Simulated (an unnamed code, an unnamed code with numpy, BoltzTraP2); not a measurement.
## ZnCdSe2: electron mobility, acoustic against temperature, fitted and tested on a withheld row

System: ZnCdSe2, 1 Zn, 1 Cd and 2 Se in the cell, space group P3m1. Cell as run: a = 4.124, b = 4.124, c = 6.831 Å, angles 90.0, 90.0, 120.0°, 4 atoms. From the study “What limits the mobility in ZnCdSe2”.

Method: DFT PBEsol, scalar-relativistic, plane waves, PAW (unnamed code). Settings shared by all rows: cutoff 420 eV. The relaxation-time mobilities include in-scattering, computed again from the inputs after a first pass without it. The continuum model cannot tell whether a carrier traps itself on a few atoms, as holes do in many halides and oxides. Two models stand side by side: the polaron model dresses the carrier and counts polar modes alone, while the relaxation-time model keeps the bare mass and adds acoustic and impurity scattering, so their mobilities need not agree. Hellwarth's formula also reads low where kT is well under the phonon energy, by about 3kT/2ħω. These are closed-form models on parabolic, isotropic bands, good for trends.

Models at n = N_ionised = 1e16 cm^-3; no intervalley or optical deformation scattering.

Computed values, one withheld:

```csv
temperature (K),"electron mobility, acoustic (cm²/Vs)"
100,910000
150,499000
200,325000
300,177000
400,115000
500,?
700,49900
```

**Question.** What electron mobility, acoustic should the row at temperature = 500 K hold? Fit a suitable law to the other rows.

**Law.** Phonon-limited mobilities often follow a power of the temperature over a limited range, a straight line of ln μ against ln T. Only rows from 200 K up are used. In symbols, ln μ = c0 + c1 ln T, with electron mobility, acoustic in cm²/Vs.

**Fit.** Least squares on 4 rows: the means are 5.88617 for ln T and 11.8115 for ln μ; the sums about the means are Sxx = 0.832076 and Sxy = -1.24453. So c1 = Sxy/Sxx = -1.4957 and c0 = 11.8115 − c1 × 5.88617 = 20.615.

```csv
temperature (K),ln T,ln μ,computed,fit,computed − fit
200,5.2983,12.6916,325000,324594.7,405.3
300,5.7038,12.0839,177000,176986.1,13.9
400,5.9915,11.6527,115000,115095.0,-95.0
700,6.5511,10.8178,49900,49837.3,62.7
```

The exponent is c1 = -1.5, so μ goes as T^-1.5 over this range. This recovers the T^(−3/2) law that the deformation-potential formula has built in.

**Prediction.** At temperature = 500 K, ln T = 6.2146, the fit gives ln μ = 11.3198, so the law predicts 82439.7 cm²/Vs. The computed value is 82600 cm²/Vs, 160.3 above the prediction (0.2 % of it). The row lies between fitted rows, so this is an interpolation.

Wall times in the study that this comes from, which may hold more runs than are used here (PBEsol, ZnCdSe2, 4 atoms), all on 2 threads of AMD EPYC 7R43 (Zen 3), shared host:

| program | run | k-mesh | cutoff | dense mesh | runs | wall time |
| --- | --- | --- | --- | --- | --- | --- |
| unnamed code | SCF | 6×6×4 | 420 eV | – | 1 | 4.5 s |
| unnamed code | cell relaxation | 12×12×6 | 420 eV | – | 2 | 67 s to 1.8 min each |
| unnamed code | SCF, dense-mesh levels and bands, from a saved state | 12×12×6 | 420 eV | 18×18×8 | 1 | 55 s |
| unnamed code | SCF and states at listed k-points, from a saved state | 12×12×6 | 420 eV | – | 1 | 29 s |
| BoltzTraP2 | BoltzTraP2 interpolation and integration | – | – | 18×18×8 | 1 | 6.1 s |
| unnamed code | relaxation of atoms and states at listed k-points | 6×6×4 | 420 eV | – | 6 | 13 to 33 s each |
| unnamed code | DFPT phonons | 12×12×6 | 420 eV | – | 1 | 17 min |

[Launcher and loader lines and one remark on files are left out of these logs.]

[Logs are printed without paths, hosts, clocks, repeated set-up lines and the standing remarks that a program may print on its own settings, such as how far it seeks lower states.]

[Hosts, paths, dates, database ids (printed as entryN), source tags and the programs' standing remarks are cut or masked in the printed files.]
